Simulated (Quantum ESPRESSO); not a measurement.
**FeAgO2: a ladder in the functional**

Aim: see how far moments and order energies of FeAgO2 move with the functional, and what each rung costs.

Calculated with Quantum ESPRESSO 7.5; LDA with U = 4.5 eV on Fe d (ortho-atomic projectors); plane waves with GBRV 1.5 LDA potentials, no spin-orbit coupling (settings of the first rung).

Most raw output is cut from this account.

The database entry behind the starting cell has ideal inner coordinates that were not refined, so it need not match the best structure at ambient conditions.

## (1) The structure

It takes space group P6_3/mmc (No. 194, hexagonal). Conventional cell: a = 3.039 Å, b = 3.039 Å, c = 12.395 Å, α = 90.00°, β = 90.00°, γ = 120.00°. Nearest to Fe lie 6 O at 2.04 Å. Ag has 2 O at 2.07 Å nearest. Nearest to O lie 3 Fe at 2.04 Å and 1 Ag at 2.07 Å. Farther neighbours and most contacts between anions are not listed.

The cell comes from the Crystallography Open Database.

## (2) Rung 1, start ferro ++

File pw.in:

```
&CONTROL
  calculation = 'scf'
  prefix = 'pwscf'
  outdir = './tmp'
  pseudo_dir = './pseudo'
  disk_io = 'nowf'
  tprnfor = .true.
  tstress = .true.
/
&SYSTEM
  ibrav = 0
  nat = 8
  ntyp = 3
  ecutwfc = 40
  ecutrho = 280
  nbnd = 64
  occupations = 'smearing'
  smearing = 'fd'
  degauss = 0.00734986
  nspin = 2
  starting_magnetization(1) = 0.25
  starting_magnetization(2) = 0
  starting_magnetization(3) = 0
/
&ELECTRONS
  conv_thr = 1.6d-08
  electron_maxstep = 150
  mixing_beta = 0.3
/
ATOMIC_SPECIES
Fe     55.8450 fe_lda_v1.5.uspp.F.UPF
Ag    107.8682 ag_lda_v1.4.uspp.F.UPF
O      15.9990 o_lda_v1.2.uspp.F.UPF
CELL_PARAMETERS angstrom
   3.0390000000    0.0000000000    0.0000000000
  -1.5195000000    2.6318512021    0.0000000000
   0.0000000000    0.0000000000   12.3950000000
ATOMIC_POSITIONS crystal
Fe      0.0000000000    0.0000000000    0.0000000000
Fe      0.0000000000    0.0000000000    0.5000000000
Ag      0.3333333333    0.6666666667    0.2500000000
Ag      0.6666666667    0.3333333333    0.7500000000
O       0.3333333333    0.6666666667    0.0833000000
O       0.6666666667    0.3333333333    0.5833000000
O       0.3333333333    0.6666666667    0.4167000000
O       0.6666666667    0.3333333333    0.9167000000
K_POINTS automatic
8 8 2 0 0 0
HUBBARD {ortho-atomic}
U Fe-3d 4.5000
```

Started as:

```
> OMP_NUM_THREADS=1 mpirun -n 4 pw.x -nk 4 -in pw.in > pw.out
```

It took 92 s on 4 MPI ranks of Arm Neoverse V1, shared host; peak memory 0.71 GiB; 6.1 min of CPU time.

Spin moment in the atom's sphere by atom:

```csv
atom,spin moment in the atom's sphere (μB)
Fe1,3.97
Fe2,3.97
Ag3,0.04
Ag4,0.04
O5,0.29
O6,0.29
O7,0.29
O8,0.29
```

This step gave:

| Item | Value |
| --- | --- |
| magnetization | 9.998 μB |
| final state | ferromagnetic |

## (3) Rung 1, start antiferro +-

pw.in, as its differences from that of step 2:

```diff
@@ -12,6 +12,6 @@
   nat = 8
-  ntyp = 3
+  ntyp = 4
   ecutwfc = 40
   ecutrho = 280
-  nbnd = 64
+  nbnd = 60
   occupations = 'smearing'
@@ -21,4 +21,5 @@
   starting_magnetization(1) = 0.25
-  starting_magnetization(2) = 0
+  starting_magnetization(2) = -0.25
   starting_magnetization(3) = 0
+  starting_magnetization(4) = 0
 /
@@ -30,3 +31,4 @@
 ATOMIC_SPECIES
-Fe     55.8450 fe_lda_v1.5.uspp.F.UPF
+Fe1    55.8450 fe_lda_v1.5.uspp.F.UPF
+Fe2    55.8450 fe_lda_v1.5.uspp.F.UPF
 Ag    107.8682 ag_lda_v1.4.uspp.F.UPF
@@ -38,4 +40,4 @@
 ATOMIC_POSITIONS crystal
-Fe      0.0000000000    0.0000000000    0.0000000000
-Fe      0.0000000000    0.0000000000    0.5000000000
+Fe1     0.0000000000    0.0000000000    0.0000000000
+Fe2     0.0000000000    0.0000000000    0.5000000000
 Ag      0.3333333333    0.6666666667    0.2500000000
@@ -49,2 +51,3 @@
 HUBBARD {ortho-atomic}
-U Fe-3d 4.5000
+U Fe1-3d 4.5000
+U Fe2-3d 4.5000
```

Elapsed: 1.7 min, on 4 MPI ranks; peak memory 0.75 GiB.

Spin moment in the atom's sphere by atom:

```csv
atom,spin moment in the atom's sphere (μB)
Fe1,3.96
Fe2,-3.96
Ag3,0.00
Ag4,0.00
O5,0.28
O6,-0.28
O7,-0.28
O8,0.28
```

Numbers from this step:

```yaml
magnetization: 0 μB
final_state: antiferromagnetic
```

## (4) Rung 2, start ferro ++

File pw.in:

```
&CONTROL
  calculation = 'scf'
  prefix = 'pwscf'
  outdir = './tmp'
  pseudo_dir = './pseudo'
  disk_io = 'nowf'
  tprnfor = .true.
  tstress = .true.
/
&SYSTEM
  ibrav = 0
  nat = 8
  ntyp = 3
  ecutwfc = 40
  ecutrho = 280
  nbnd = 64
  occupations = 'smearing'
  smearing = 'fd'
  degauss = 0.00734986
  nspin = 2
  starting_magnetization(1) = 0.25
  starting_magnetization(2) = 0
  starting_magnetization(3) = 0
/
&ELECTRONS
  conv_thr = 1.6d-08
  electron_maxstep = 150
  mixing_beta = 0.3
/
ATOMIC_SPECIES
Fe     55.8450 fe_pbesol_v1.5.uspp.F.UPF
Ag    107.8682 ag_pbesol_v1.4.uspp.F.UPF
O      15.9990 o_pbesol_v1.2.uspp.F.UPF
CELL_PARAMETERS angstrom
   3.0390000000    0.0000000000    0.0000000000
  -1.5195000000    2.6318512021    0.0000000000
   0.0000000000    0.0000000000   12.3950000000
ATOMIC_POSITIONS crystal
Fe      0.0000000000    0.0000000000    0.0000000000
Fe      0.0000000000    0.0000000000    0.5000000000
Ag      0.3333333333    0.6666666667    0.2500000000
Ag      0.6666666667    0.3333333333    0.7500000000
O       0.3333333333    0.6666666667    0.0833000000
O       0.6666666667    0.3333333333    0.5833000000
O       0.3333333333    0.6666666667    0.4167000000
O       0.6666666667    0.3333333333    0.9167000000
K_POINTS automatic
8 8 2 0 0 0
HUBBARD {ortho-atomic}
U Fe-3d 4.5000
```

Wall time 95 s (4 MPI ranks); peak memory 0.72 GiB.

Numbers from this step:

| Property | Result |
| --- | --- |
| magnetization | 9.999 μB |
| final state | ferromagnetic |
| largest moment | 3.996 μB |

## (5) Rung 2, start antiferro +-

pw.in, as its differences from that of step 4:

```diff
@@ -12,6 +12,6 @@
   nat = 8
-  ntyp = 3
+  ntyp = 4
   ecutwfc = 40
   ecutrho = 280
-  nbnd = 64
+  nbnd = 60
   occupations = 'smearing'
@@ -21,4 +21,5 @@
   starting_magnetization(1) = 0.25
-  starting_magnetization(2) = 0
+  starting_magnetization(2) = -0.25
   starting_magnetization(3) = 0
+  starting_magnetization(4) = 0
 /
@@ -30,3 +31,4 @@
 ATOMIC_SPECIES
-Fe     55.8450 fe_pbesol_v1.5.uspp.F.UPF
+Fe1    55.8450 fe_pbesol_v1.5.uspp.F.UPF
+Fe2    55.8450 fe_pbesol_v1.5.uspp.F.UPF
 Ag    107.8682 ag_pbesol_v1.4.uspp.F.UPF
@@ -38,4 +40,4 @@
 ATOMIC_POSITIONS crystal
-Fe      0.0000000000    0.0000000000    0.0000000000
-Fe      0.0000000000    0.0000000000    0.5000000000
+Fe1     0.0000000000    0.0000000000    0.0000000000
+Fe2     0.0000000000    0.0000000000    0.5000000000
 Ag      0.3333333333    0.6666666667    0.2500000000
@@ -49,2 +51,3 @@
 HUBBARD {ortho-atomic}
-U Fe-3d 4.5000
+U Fe1-3d 4.5000
+U Fe2-3d 4.5000
```

Elapsed: 1.7 min, on 4 MPI ranks; peak memory 0.74 GiB; 6.9 min of CPU time.

This step gave:

- magnetization: 0 μB
- final state: antiferromagnetic
- largest moment: 3.992 μB

## (6) Rung 3, start ferro ++

File pw.in:

```
&CONTROL
  calculation = 'scf'
  prefix = 'pwscf'
  outdir = './tmp'
  pseudo_dir = './pseudo'
  disk_io = 'nowf'
  tprnfor = .true.
  tstress = .true.
/
&SYSTEM
  ibrav = 0
  nat = 8
  ntyp = 3
  ecutwfc = 40
  ecutrho = 280
  nbnd = 64
  occupations = 'smearing'
  smearing = 'fd'
  degauss = 0.00734986
  nspin = 2
  starting_magnetization(1) = 0.25
  starting_magnetization(2) = 0
  starting_magnetization(3) = 0
/
&ELECTRONS
  conv_thr = 1.6d-08
  electron_maxstep = 150
  mixing_beta = 0.3
/
ATOMIC_SPECIES
Fe     55.8450 fe_pbe_v1.5.uspp.F.UPF
Ag    107.8682 ag_pbe_v1.4.uspp.F.UPF
O      15.9990 o_pbe_v1.2.uspp.F.UPF
CELL_PARAMETERS angstrom
   3.0390000000    0.0000000000    0.0000000000
  -1.5195000000    2.6318512021    0.0000000000
   0.0000000000    0.0000000000   12.3950000000
ATOMIC_POSITIONS crystal
Fe      0.0000000000    0.0000000000    0.0000000000
Fe      0.0000000000    0.0000000000    0.5000000000
Ag      0.3333333333    0.6666666667    0.2500000000
Ag      0.6666666667    0.3333333333    0.7500000000
O       0.3333333333    0.6666666667    0.0833000000
O       0.6666666667    0.3333333333    0.5833000000
O       0.3333333333    0.6666666667    0.4167000000
O       0.6666666667    0.3333333333    0.9167000000
K_POINTS automatic
8 8 2 0 0 0
HUBBARD {ortho-atomic}
U Fe-3d 4.5000
```

Elapsed: 94 s, on 4 MPI ranks; peak memory 0.72 GiB.

Numbers from this step:

* magnetization: 9.999 μB
* final state: ferromagnetic
* largest moment: 4.001 μB

## (7) Rung 3, start antiferro +-

pw.in, as its differences from that of step 6:

```diff
@@ -12,6 +12,6 @@
   nat = 8
-  ntyp = 3
+  ntyp = 4
   ecutwfc = 40
   ecutrho = 280
-  nbnd = 64
+  nbnd = 60
   occupations = 'smearing'
@@ -21,4 +21,5 @@
   starting_magnetization(1) = 0.25
-  starting_magnetization(2) = 0
+  starting_magnetization(2) = -0.25
   starting_magnetization(3) = 0
+  starting_magnetization(4) = 0
 /
@@ -30,3 +31,4 @@
 ATOMIC_SPECIES
-Fe     55.8450 fe_pbe_v1.5.uspp.F.UPF
+Fe1    55.8450 fe_pbe_v1.5.uspp.F.UPF
+Fe2    55.8450 fe_pbe_v1.5.uspp.F.UPF
 Ag    107.8682 ag_pbe_v1.4.uspp.F.UPF
@@ -38,4 +40,4 @@
 ATOMIC_POSITIONS crystal
-Fe      0.0000000000    0.0000000000    0.0000000000
-Fe      0.0000000000    0.0000000000    0.5000000000
+Fe1     0.0000000000    0.0000000000    0.0000000000
+Fe2     0.0000000000    0.0000000000    0.5000000000
 Ag      0.3333333333    0.6666666667    0.2500000000
@@ -49,2 +51,3 @@
 HUBBARD {ortho-atomic}
-U Fe-3d 4.5000
+U Fe1-3d 4.5000
+U Fe2-3d 4.5000
```

It took 1.8 min on 4 MPI ranks; peak memory 0.75 GiB.

Numbers from this step:

```
magnetization  : 0 μB
final state    : antiferromagnetic
largest moment : 3.998 μB
```

## (8) Rung 4, start ferro ++

pw.in, as its differences from that of step 7:

```diff
@@ -12,6 +12,7 @@
   nat = 8
-  ntyp = 4
+  ntyp = 3
   ecutwfc = 40
   ecutrho = 280
-  nbnd = 60
+  nbnd = 64
+  input_dft = 'wc'
   occupations = 'smearing'
@@ -21,5 +22,4 @@
   starting_magnetization(1) = 0.25
-  starting_magnetization(2) = -0.25
+  starting_magnetization(2) = 0
   starting_magnetization(3) = 0
-  starting_magnetization(4) = 0
 /
@@ -31,4 +31,3 @@
 ATOMIC_SPECIES
-Fe1    55.8450 fe_pbe_v1.5.uspp.F.UPF
-Fe2    55.8450 fe_pbe_v1.5.uspp.F.UPF
+Fe     55.8450 fe_pbe_v1.5.uspp.F.UPF
 Ag    107.8682 ag_pbe_v1.4.uspp.F.UPF
@@ -40,4 +39,4 @@
 ATOMIC_POSITIONS crystal
-Fe1     0.0000000000    0.0000000000    0.0000000000
-Fe2     0.0000000000    0.0000000000    0.5000000000
+Fe      0.0000000000    0.0000000000    0.0000000000
+Fe      0.0000000000    0.0000000000    0.5000000000
 Ag      0.3333333333    0.6666666667    0.2500000000
@@ -51,3 +50,2 @@
 HUBBARD {ortho-atomic}
-U Fe1-3d 4.5000
-U Fe2-3d 4.5000
+U Fe-3d 4.5000
```

Elapsed: 95 s, on 4 MPI ranks; peak memory 0.72 GiB.

Numbers from this step:

| Quantity | Value |
| --- | --- |
| magnetization | 9.999 μB |
| final state | ferromagnetic |
| largest moment | 3.995 μB |

## (9) Rung 4, start antiferro +-

pw.in, as its differences from that of step 8:

```diff
@@ -12,6 +12,6 @@
   nat = 8
-  ntyp = 3
+  ntyp = 4
   ecutwfc = 40
   ecutrho = 280
-  nbnd = 64
+  nbnd = 60
   input_dft = 'wc'
@@ -22,4 +22,5 @@
   starting_magnetization(1) = 0.25
-  starting_magnetization(2) = 0
+  starting_magnetization(2) = -0.25
   starting_magnetization(3) = 0
+  starting_magnetization(4) = 0
 /
@@ -31,3 +32,4 @@
 ATOMIC_SPECIES
-Fe     55.8450 fe_pbe_v1.5.uspp.F.UPF
+Fe1    55.8450 fe_pbe_v1.5.uspp.F.UPF
+Fe2    55.8450 fe_pbe_v1.5.uspp.F.UPF
 Ag    107.8682 ag_pbe_v1.4.uspp.F.UPF
@@ -39,4 +41,4 @@
 ATOMIC_POSITIONS crystal
-Fe      0.0000000000    0.0000000000    0.0000000000
-Fe      0.0000000000    0.0000000000    0.5000000000
+Fe1     0.0000000000    0.0000000000    0.0000000000
+Fe2     0.0000000000    0.0000000000    0.5000000000
 Ag      0.3333333333    0.6666666667    0.2500000000
@@ -50,2 +52,3 @@
 HUBBARD {ortho-atomic}
-U Fe-3d 4.5000
+U Fe1-3d 4.5000
+U Fe2-3d 4.5000
```

Wall time 1.7 min (4 MPI ranks); peak memory 0.74 GiB.

Numbers from this step:

* magnetization: 0 μB
* final state: antiferromagnetic
* largest moment: 3.992 μB

## (10) Rung 5, start ferro ++

pw.in, as its differences from that of step 9:

```diff
@@ -12,7 +12,7 @@
   nat = 8
-  ntyp = 4
+  ntyp = 3
   ecutwfc = 40
   ecutrho = 280
-  nbnd = 60
-  input_dft = 'wc'
+  nbnd = 64
+  input_dft = 'revpbe'
   occupations = 'smearing'
@@ -22,5 +22,4 @@
   starting_magnetization(1) = 0.25
-  starting_magnetization(2) = -0.25
+  starting_magnetization(2) = 0
   starting_magnetization(3) = 0
-  starting_magnetization(4) = 0
 /
@@ -32,4 +31,3 @@
 ATOMIC_SPECIES
-Fe1    55.8450 fe_pbe_v1.5.uspp.F.UPF
-Fe2    55.8450 fe_pbe_v1.5.uspp.F.UPF
+Fe     55.8450 fe_pbe_v1.5.uspp.F.UPF
 Ag    107.8682 ag_pbe_v1.4.uspp.F.UPF
@@ -41,4 +39,4 @@
 ATOMIC_POSITIONS crystal
-Fe1     0.0000000000    0.0000000000    0.0000000000
-Fe2     0.0000000000    0.0000000000    0.5000000000
+Fe      0.0000000000    0.0000000000    0.0000000000
+Fe      0.0000000000    0.0000000000    0.5000000000
 Ag      0.3333333333    0.6666666667    0.2500000000
@@ -52,3 +50,2 @@
 HUBBARD {ortho-atomic}
-U Fe1-3d 4.5000
-U Fe2-3d 4.5000
+U Fe-3d 4.5000
```

Run time: 95 s. Hardware: 4 MPI ranks; peak memory 0.72 GiB; 6.3 min of CPU time.

Read from the output:

```yaml
magnetization: 9.999 μB
final_state: ferromagnetic
largest_moment: 4.008 μB
```

## (11) Rung 5, start antiferro +-

pw.in, as its differences from that of step 10:

```diff
@@ -12,6 +12,6 @@
   nat = 8
-  ntyp = 3
+  ntyp = 4
   ecutwfc = 40
   ecutrho = 280
-  nbnd = 64
+  nbnd = 60
   input_dft = 'revpbe'
@@ -22,4 +22,5 @@
   starting_magnetization(1) = 0.25
-  starting_magnetization(2) = 0
+  starting_magnetization(2) = -0.25
   starting_magnetization(3) = 0
+  starting_magnetization(4) = 0
 /
@@ -31,3 +32,4 @@
 ATOMIC_SPECIES
-Fe     55.8450 fe_pbe_v1.5.uspp.F.UPF
+Fe1    55.8450 fe_pbe_v1.5.uspp.F.UPF
+Fe2    55.8450 fe_pbe_v1.5.uspp.F.UPF
 Ag    107.8682 ag_pbe_v1.4.uspp.F.UPF
@@ -39,4 +41,4 @@
 ATOMIC_POSITIONS crystal
-Fe      0.0000000000    0.0000000000    0.0000000000
-Fe      0.0000000000    0.0000000000    0.5000000000
+Fe1     0.0000000000    0.0000000000    0.0000000000
+Fe2     0.0000000000    0.0000000000    0.5000000000
 Ag      0.3333333333    0.6666666667    0.2500000000
@@ -50,2 +52,3 @@
 HUBBARD {ortho-atomic}
-U Fe-3d 4.5000
+U Fe1-3d 4.5000
+U Fe2-3d 4.5000
```

Wall time 1.8 min (4 MPI ranks); peak memory 0.7 GiB; 7.1 min of CPU time.

This step gave:

- magnetization: 0 μB
- final state: antiferromagnetic
- largest moment: 4.005 μB

## (12) Rung 6, start ferro ++

pw.in, as its differences from that of step 11:

```diff
@@ -12,7 +12,7 @@
   nat = 8
-  ntyp = 4
+  ntyp = 3
   ecutwfc = 40
   ecutrho = 280
-  nbnd = 60
-  input_dft = 'revpbe'
+  nbnd = 64
+  input_dft = 'rpbe'
   occupations = 'smearing'
@@ -22,5 +22,4 @@
   starting_magnetization(1) = 0.25
-  starting_magnetization(2) = -0.25
+  starting_magnetization(2) = 0
   starting_magnetization(3) = 0
-  starting_magnetization(4) = 0
 /
@@ -32,4 +31,3 @@
 ATOMIC_SPECIES
-Fe1    55.8450 fe_pbe_v1.5.uspp.F.UPF
-Fe2    55.8450 fe_pbe_v1.5.uspp.F.UPF
+Fe     55.8450 fe_pbe_v1.5.uspp.F.UPF
 Ag    107.8682 ag_pbe_v1.4.uspp.F.UPF
@@ -41,4 +39,4 @@
 ATOMIC_POSITIONS crystal
-Fe1     0.0000000000    0.0000000000    0.0000000000
-Fe2     0.0000000000    0.0000000000    0.5000000000
+Fe      0.0000000000    0.0000000000    0.0000000000
+Fe      0.0000000000    0.0000000000    0.5000000000
 Ag      0.3333333333    0.6666666667    0.2500000000
@@ -52,3 +50,2 @@
 HUBBARD {ortho-atomic}
-U Fe1-3d 4.5000
-U Fe2-3d 4.5000
+U Fe-3d 4.5000
```

Run time: 95 s. Hardware: 4 MPI ranks; peak memory 0.72 GiB.

Read from the output:

| Item | Value |
| --- | --- |
| magnetization | 9.999 μB |
| final state | ferromagnetic |
| largest moment | 4.010 μB |

## (13) Rung 6, start antiferro +-

pw.in, as its differences from that of step 12:

```diff
@@ -12,6 +12,6 @@
   nat = 8
-  ntyp = 3
+  ntyp = 4
   ecutwfc = 40
   ecutrho = 280
-  nbnd = 64
+  nbnd = 60
   input_dft = 'rpbe'
@@ -22,4 +22,5 @@
   starting_magnetization(1) = 0.25
-  starting_magnetization(2) = 0
+  starting_magnetization(2) = -0.25
   starting_magnetization(3) = 0
+  starting_magnetization(4) = 0
 /
@@ -31,3 +32,4 @@
 ATOMIC_SPECIES
-Fe     55.8450 fe_pbe_v1.5.uspp.F.UPF
+Fe1    55.8450 fe_pbe_v1.5.uspp.F.UPF
+Fe2    55.8450 fe_pbe_v1.5.uspp.F.UPF
 Ag    107.8682 ag_pbe_v1.4.uspp.F.UPF
@@ -39,4 +41,4 @@
 ATOMIC_POSITIONS crystal
-Fe      0.0000000000    0.0000000000    0.0000000000
-Fe      0.0000000000    0.0000000000    0.5000000000
+Fe1     0.0000000000    0.0000000000    0.0000000000
+Fe2     0.0000000000    0.0000000000    0.5000000000
 Ag      0.3333333333    0.6666666667    0.2500000000
@@ -50,2 +52,3 @@
 HUBBARD {ortho-atomic}
-U Fe-3d 4.5000
+U Fe1-3d 4.5000
+U Fe2-3d 4.5000
```

Elapsed: 1.8 min, on 4 MPI ranks; peak memory 0.74 GiB; 7.1 min of CPU time.

Read from the output:

* magnetization: 0 μB
* final state: antiferromagnetic
* largest moment: 4.007 μB

## (14) A faulty input

As a test, an input with a fault in it is run.

File pw.in:

```
&CONTROL
  calculation = 'scf'
  prefix = 'pwscf'
  outdir = './tmp'
  pseudo_dir = './pseudo'
  disk_io = 'nowf'
  tprnfor = .true.
  tstress = .true.
/
&SYSTEM
  ibrav = 0
  nat = 8
  ntyp = 3
  ecutwfc = 40
  ecutrho = 280
  nbnd = 64
  occupations = 'smearing'
  smearing = 'fd'
  degauss = 0.00734986
  nspin = 2
  lspinorb = .true.
  starting_magnetization(1) = 0.25
  starting_magnetization(2) = 0
  starting_magnetization(3) = 0
/
&ELECTRONS
  conv_thr = 1.6d-08
  electron_maxstep = 75
  mixing_beta = 0.3
/
ATOMIC_SPECIES
Fe     55.8450 fe_pbesol_v1.5.uspp.F.UPF
Ag    107.8682 ag_pbesol_v1.4.uspp.F.UPF
O      15.9990 o_pbesol_v1.2.uspp.F.UPF
CELL_PARAMETERS angstrom
   3.0390000000    0.0000000000    0.0000000000
  -1.5195000000    2.6318512021    0.0000000000
   0.0000000000    0.0000000000   12.3950000000
ATOMIC_POSITIONS crystal
Fe      0.0000000000    0.0000000000    0.0000000000
Fe      0.0000000000    0.0000000000    0.5000000000
Ag      0.3333333333    0.6666666667    0.2500000000
Ag      0.6666666667    0.3333333333    0.7500000000
O       0.3333333333    0.6666666667    0.0833000000
O       0.6666666667    0.3333333333    0.5833000000
O       0.3333333333    0.6666666667    0.4167000000
O       0.6666666667    0.3333333333    0.9167000000
K_POINTS automatic
8 8 2 0 0 0
HUBBARD {ortho-atomic}
U Fe-3d 4.5000
```

Run time: 0.68 s. Hardware: 4 MPI ranks; peak memory 0.05 GiB.

The program refused the input before any cycle.

The program's message: “setup (1): spin orbit requires a non collinear calculation”

The fault put into the input: spin-orbit coupling without noncolin.

## (15) The rungs together

Ladder, by row:

```csv
rung,functional,potentials,state from the first start,state from the second start,second less first (meV a seeded atom),"moment, first (μB)","moment, second (μB)",CPU time (s)
1,LDA,GBRV 1.5 LDA,ferromagnetic,antiferromagnetic,-8.633,3.968,3.964,769.4
2,PBEsol,GBRV 1.5 PBEsol,ferromagnetic,antiferromagnetic,-7.843,3.996,3.992,791.4
3,PBE,GBRV 1.5 PBE,ferromagnetic,antiferromagnetic,-7.538,4.001,3.998,804.1
4,WC,GBRV 1.5 PBE,ferromagnetic,antiferromagnetic,-7.984,3.995,3.992,789.6
5,revPBE,GBRV 1.5 PBE,ferromagnetic,antiferromagnetic,-7.189,4.008,4.005,804.1
6,RPBE,GBRV 1.5 PBE,ferromagnetic,antiferromagnetic,-7.073,4.01,4.007,807
```

## (16) Results

| Item | Value |
| --- | --- |
| range of the largest moment, first start | 3.97 to 4.01 μB; second start 3.96 to 4.01 μB |
| range of CPU time | 13 min to 13 min |
| range of the energy difference | -8.63 to -7.07 meV a seeded atom |

In words: For the first start the functionals give moments from 3.97 to 4.01 μB; all use the same cell, so differences in their own lattice constants don't enter. Rungs 4, 5 and 6 use pseudopotentials made with another functional. Energies are free energies at an electronic temperature of 1160 K, which lowers moments and differences where the moments are itinerant.

[Logs and program files are shortened in this print: banners, set-up blocks, solver, clock and traceback lines can be left out without a mark of their own.]

[Logs are printed without paths, hosts, clocks, repeated set-up lines and the standing remarks that a program may print on its own settings, such as how far it seeks lower states.]

[Hosts, paths, dates, database ids (printed as entryN), source tags and the programs' standing remarks are cut or masked in the printed files.]

[Where a cell is said to come from a database of computed structures, the database is the Materials Project.]
